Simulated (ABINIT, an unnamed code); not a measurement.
# KI (Pm-3m): G0W0 on several meshes in ABINIT, part 2 of 2

Wanted: mesh dependence and cost of G0W0 for KI (Pm-3m).

ABINIT 10.8.3.22 (patched build); LDA and many-body steps on it, plane waves. Known limits of the many-body steps: not at the basis limit; no spin-orbit coupling; coarse k mesh.

So far. Step 4 (2×2×2): The gap on the mesh goes from 2.98 eV to 4.90 eV, a correction of +1.92 eV. Step 5 (Empty states on the mesh, 4×4×4 mesh, 66 bands): On this mesh the gap is 2.984 eV.

**6. Screening, 4×4×4 mesh, 60 bands, screening to 114.3 eV**

This step: RPA screening on LDA, plane waves, norm-conserving pseudopotentials.

Input file run.abi:

```
acell 3*1.0 Angstrom
rprim 
  4.291196660000 0.000000000000 0.000000000000
  0.000000000000 4.291196660000 0.000000000000
  0.000000000000 0.000000000000 4.291196660000
ntypat 2
znucl 19 53
natom 2
typat 1 2
xred 
  0.000000000000 0.000000000000 0.000000000000
  0.500000000000 0.500000000000 0.500000000000
pp_dirpath "pseudos"
pseudos "K.upf, I.upf"
ecut 32
ngkpt 4 4 4
nshiftk 1
shiftk 0 0 0
kptopt 1
chksymbreak 0
istwfk *1
occopt 1
irdwfk 1
optdriver 3
nband 60
ecuteps 4.2
inclvkb 2
awtr 1
symchi 1
indata_prefix "in"
outdata_prefix "out"
tmpdata_prefix "tmp"
```

The run is started by

```sh
$ abinit run.abi > log
```

Numbers of over 12 decimals in the logs are rounded to 6 here.

Log:

```text
.Version 10.8.3.22 of ABINIT. v10.8.2 released Aug 2026.

 Symmetries : space group Pm -3 m (#221); Bravais cP (primitive cubic)
[... echo of the input left out ...]
== DATASET  1 ==================================================================
-   mpi_nproc: 1, omp_nthreads: -1 (-1 if OMP is not activated)

--- !DatasetInfo
iteration_state: {dtset: 1, }
dimensions: {natom: 2, nkpt: 10, mband: 60, nsppol: 1, nspinor: 1, nspden: 1, mpw: 4636, }
cutoff_energies: {ecut:  32.0, pawecutdg:  -1.0, }
electrons: {nelect:   1.60000000E+01, charge:   0.00000000E+00, occopt:   1.00000000E+00, tsmear:   1.00000000E-02, }

 SCREENING: Calculation of the susceptibility and dielectric matrices

 Based on a program developped by R.W. Godby, V. Olevano, G. Onida, and L. Reining.
 Incorporated in ABINIT by V. Olevano, G.-M. Rignanese, and M. Torrent.
.Using double precision arithmetic ; gwpc =  8

[... cell and pseudopotentials left out ...]
--------------------------------------------------------------------------------

 ==== K-mesh for the wavefunctions ====
 Number of points in the irreducible wedge :    10
[... list of points left out ...]
 Together with 48 symmetry operations and time-reversal symmetry
 yields    64 points in the full Brillouin Zone.

 ==== Q-mesh for the screening function ====
 Number of points in the irreducible wedge :    10
[... list of points left out ...]
 Together with 48 symmetry operations and time-reversal symmetry
 yields    64 points in the full Brillouin Zone.

 setmesh: FFT mesh size selected  =    27x   27x   27
          total number of points  =        19683

 vcoul_init : cutoff-mode = AUXILIARY_FUNCTION
 q-points for optical limit:   1
     1)      0.000010    0.000020    0.000030

- screening: taking advantage of time-reversal symmetry
- Maximum band index for partially occupied states nbvw = 8
- Remaining bands to be divided among processors   nbcw = 52
- Number of bands treated by each node ~52

 Number of electrons calculated from density =   16.0000; Expected =   16.0000
 average of density, n =  0.030005
 r_s =    1.9964
 omega_plasma =   16.7090 [eV]

 calculating chi0 at frequencies [eV] :
  1    0.000000E+00    0.000000E+00
  2    0.000000E+00    1.670897E+01

--------------------------------------------------------------------------------
  q-point number  1        q = ( 0.000000, 0.000000, 0.000000) [r.l.u.]
--------------------------------------------------------------------------------
[... chi0 elements left out ...]
 For q-point:  0.000010 0.000020 0.000030
  dielectric constant =   3.3046
  dielectric constant without local fields =   4.0390

  Average fulfillment of the sum rule on Im[epsilon] for q-point    1 :     67.49  [%]
[... wings left out ...]
  q-point number  2        q = ( 0.250000, 0.000000, 0.000000) [r.l.u.]
--------------------------------------------------------------------------------
[... chi0 elements left out ...]
  Average fulfillment of the sum rule on Im[epsilon] for q-point    2 :     83.12  [%]

 [... 8 further q-points ...]
```

Numbers from this step:

```yaml
eps_infinity_with_local_fields_on_this_mesh_along_the_program_s_q_direction: 3.305
the_same_without_local_fields: 4.039
plasma_frequency: 16.71 eV
plane_waves_in_the_screening_matrix: 203
```

**7. 4×4×4**

This step: G0W0 on LDA, plane waves, norm-conserving pseudopotentials.

run.abi, as its differences from that of step 6:

```diff
@@ -23,8 +23,17 @@
 irdwfk 1
-optdriver 3
+optdriver 4
 nband 60
+gwcalctyp 0
+ecutsigx 32
+symsigma 1
+nkptgw 2
+kptgw 
+  0.5000000000 0.5000000000 0.0000000000
+  0.0000000000 0.0000000000 0.0000000000
+bdgw 
+  6 10
+  6 11
 ecuteps 4.2
-inclvkb 2
-awtr 1
-symchi 1
+irdscr 1
+ppmodel 1
 indata_prefix "in"
```

The run is started by

```sh
$ abinit run.abi > log
```

Log:

```text
.Version 10.8.3.22 of ABINIT. v10.8.2 released Aug 2026.

 Symmetries : space group Pm -3 m (#221); Bravais cP (primitive cubic)
[... echo of the input left out ...]
== DATASET  1 ==================================================================
-   mpi_nproc: 1, omp_nthreads: -1 (-1 if OMP is not activated)

--- !DatasetInfo
iteration_state: {dtset: 1, }
dimensions: {natom: 2, nkpt: 10, mband: 60, nsppol: 1, nspinor: 1, nspden: 1, mpw: 4636, }
cutoff_energies: {ecut:  32.0, pawecutdg:  -1.0, }
electrons: {nelect:   1.60000000E+01, charge:   0.00000000E+00, occopt:   1.00000000E+00, tsmear:   1.00000000E-02, }

 SIGMA: Calculation of the GW corrections

 Based on a program developped by R.W. Godby, V. Olevano, G. Onida, and L. Reining.
 Incorporated in ABINIT by V. Olevano, G.-M. Rignanese, and M. Torrent.
.Using double precision arithmetic ; gwpc =  8

[... cell and pseudopotentials left out ...]
--------------------------------------------------------------------------------

 ==== K-mesh for the wavefunctions ====
 Number of points in the irreducible wedge :    10
[... list of points left out ...]
 Together with 48 symmetry operations and time-reversal symmetry
 yields    64 points in the full Brillouin Zone.

 ==== Q-mesh for screening function ====
 Number of points in the irreducible wedge :    10
[... list of points left out ...]
 Together with 48 symmetry operations and time-reversal symmetry
 yields    64 points in the full Brillouin Zone.

 vcoul_init : cutoff-mode = AUXILIARY_FUNCTION
 q-points for optical limit:   1
     1)      0.000010    0.000020    0.000030
 setmesh: FFT mesh size selected  =    45x   45x   45
          total number of points  =        91125

 Number of electrons calculated from density =   16.0000; Expected =   16.0000
[...]
number of omega for Sigma on real axis              0
 max omega for Sigma on real axis  [eV]           0.00
 zcut for avoiding poles [eV]                     0.10

 EPSILON^-1 parameters (SCR file):
 dimension of the eps^-1 matrix on file            203
 dimension of the eps^-1 matrix used               203
 number of plane-waves for wavefunctions          4625
 number of bands                                    60
 number of q-points in IBZ                          10
 number of frequencies                               2
 number of real frequencies                          1
 number of imag frequencies                          1

 matrix elements of self-energy operator (all in [eV])

 Perturbative Calculation

--- !SelfEnergy_ee
iteration_state: {dtset: 1, }
kpoint     : [   0.500,    0.500,    0.000, ]
spin       : 1
KS_gap     :    3.663
QP_gap     :    5.742
Delta_QP_KS:    2.080
data: !SigmaeeData |
     Band     E0 <VxcDFT>   SigX SigC(E0)      Z dSigC/dE  Sig(E)    E-E0       E
        6  -0.429 -10.314 -13.845   1.998   0.793  -0.260 -11.530  -1.216  -1.645
        7  -0.429 -10.314 -13.845   1.998   0.793  -0.260 -11.530  -1.216  -1.645
        8   1.313 -11.300 -14.261   1.709   0.803  -0.245 -12.306  -1.006   0.307
[...]
--- !SelfEnergy_ee
iteration_state: {dtset: 1, }
kpoint     : [   0.000,    0.000,    0.000, ]
spin       : 1
KS_gap     :    3.352
QP_gap     :    5.437
Delta_QP_KS:    2.085
data: !SigmaeeData |
     Band     E0 <VxcDFT>   SigX SigC(E0)      Z dSigC/dE  Sig(E)    E-E0       E
[...]
10   5.876  -7.879  -3.443  -2.921   0.837  -0.194  -6.610   1.269   7.145
       11   5.876  -7.879  -3.443  -2.921   0.837  -0.194  -6.610   1.269   7.145

== END DATASET(S) ==============================================================
================================================================================

 -outvars: echo values of variables after computation  --------
           etotal      0.0000000000E+00
            nband          60
             nkpt          10
          spgroup         221
 [... the other variables as echoed above ...]

 Calculation completed.
```

Numbers from this step:

```
G0W0 gap on the points computed              : 5.019 eV
starting gap on the mesh                     : 2.984 eV
k of the valence top                         : 0.5, 0.5, 0
k of the conduction bottom                   : 0, 0, 0
Z at the valence top                         : 0.803
Z at the conduction bottom                   : 0.841
least direct G0W0 gap on the computed points : 5.437 eV
```

Against G0W0 in ABINIT (2×2×2 mesh, 60 bands, screening to 114.3 eV, Godby-Needs plasmon pole), the gap moves by +0.115 eV.

**8. The runs together**

| run | mesh | bands | screening cutoff (eV) | DFT gap (eV) | gap on the mesh (eV) | direct (eV) | ε∞ used |
| --- | --- | --- | --- | --- | --- | --- | --- |
| 2×2×2 | 2×2×2 | 60 | 114.3 | 2.984 | 4.904 | 5.314 | 4.54 |
| 4×4×4 | 4×4×4 | 60 | 114.3 | 2.984 | 5.019 | 5.437 | 3.30 |

**9. Summary of results**

```json
{
  "2×2×2": "4.904 eV",
  "4×4×4": "5.019 eV",
  "known limits": "not at the basis limit; no spin-orbit coupling; coarse k mesh"
}
```

What this shows: 4×4×4: +0.115 eV against 2×2×2. Bands and cutoff are finite, so the gap is not at the basis limit. The miss can reach some tenths of an eV and take either sign; the mesh is an error of its own. In the G0W0 runs levels were corrected at 2 k points alone, so a gap called «on the mesh» is the least over those, and an edge elsewhere would be missed. The 2×2×2 mesh is coarse for this cell, which bears on the long-range parts of exchange and screening. The many-body steps are scalar-relativistic: spin-orbit coupling is not in them.

[Paths, hosts, dates, memory and timing lines, banners, echoed tables and standing remarks are left out of the program output.]

[Logs are printed without paths, hosts, clocks, repeated set-up lines and the standing remarks that a program may print on its own settings, such as how far it seeks lower states.]

[Runs of the session that timed out or met a known fault of the program may be left out.]

[Hosts, paths, dates, database ids (printed as entryN), source tags and the programs' standing remarks are cut or masked in the printed files.]

[G0W0 gaps are taken among the corrected bands and points alone; a level outside them can change the order at an edge.]

[Where the unnamed code stands beside ABINIT at settings called matched, ABINIT's density can come from a denser mesh and the files from another edition; pairs whose starting gaps differed by over 0.03 eV were left out, so agreement reads better than it is.]
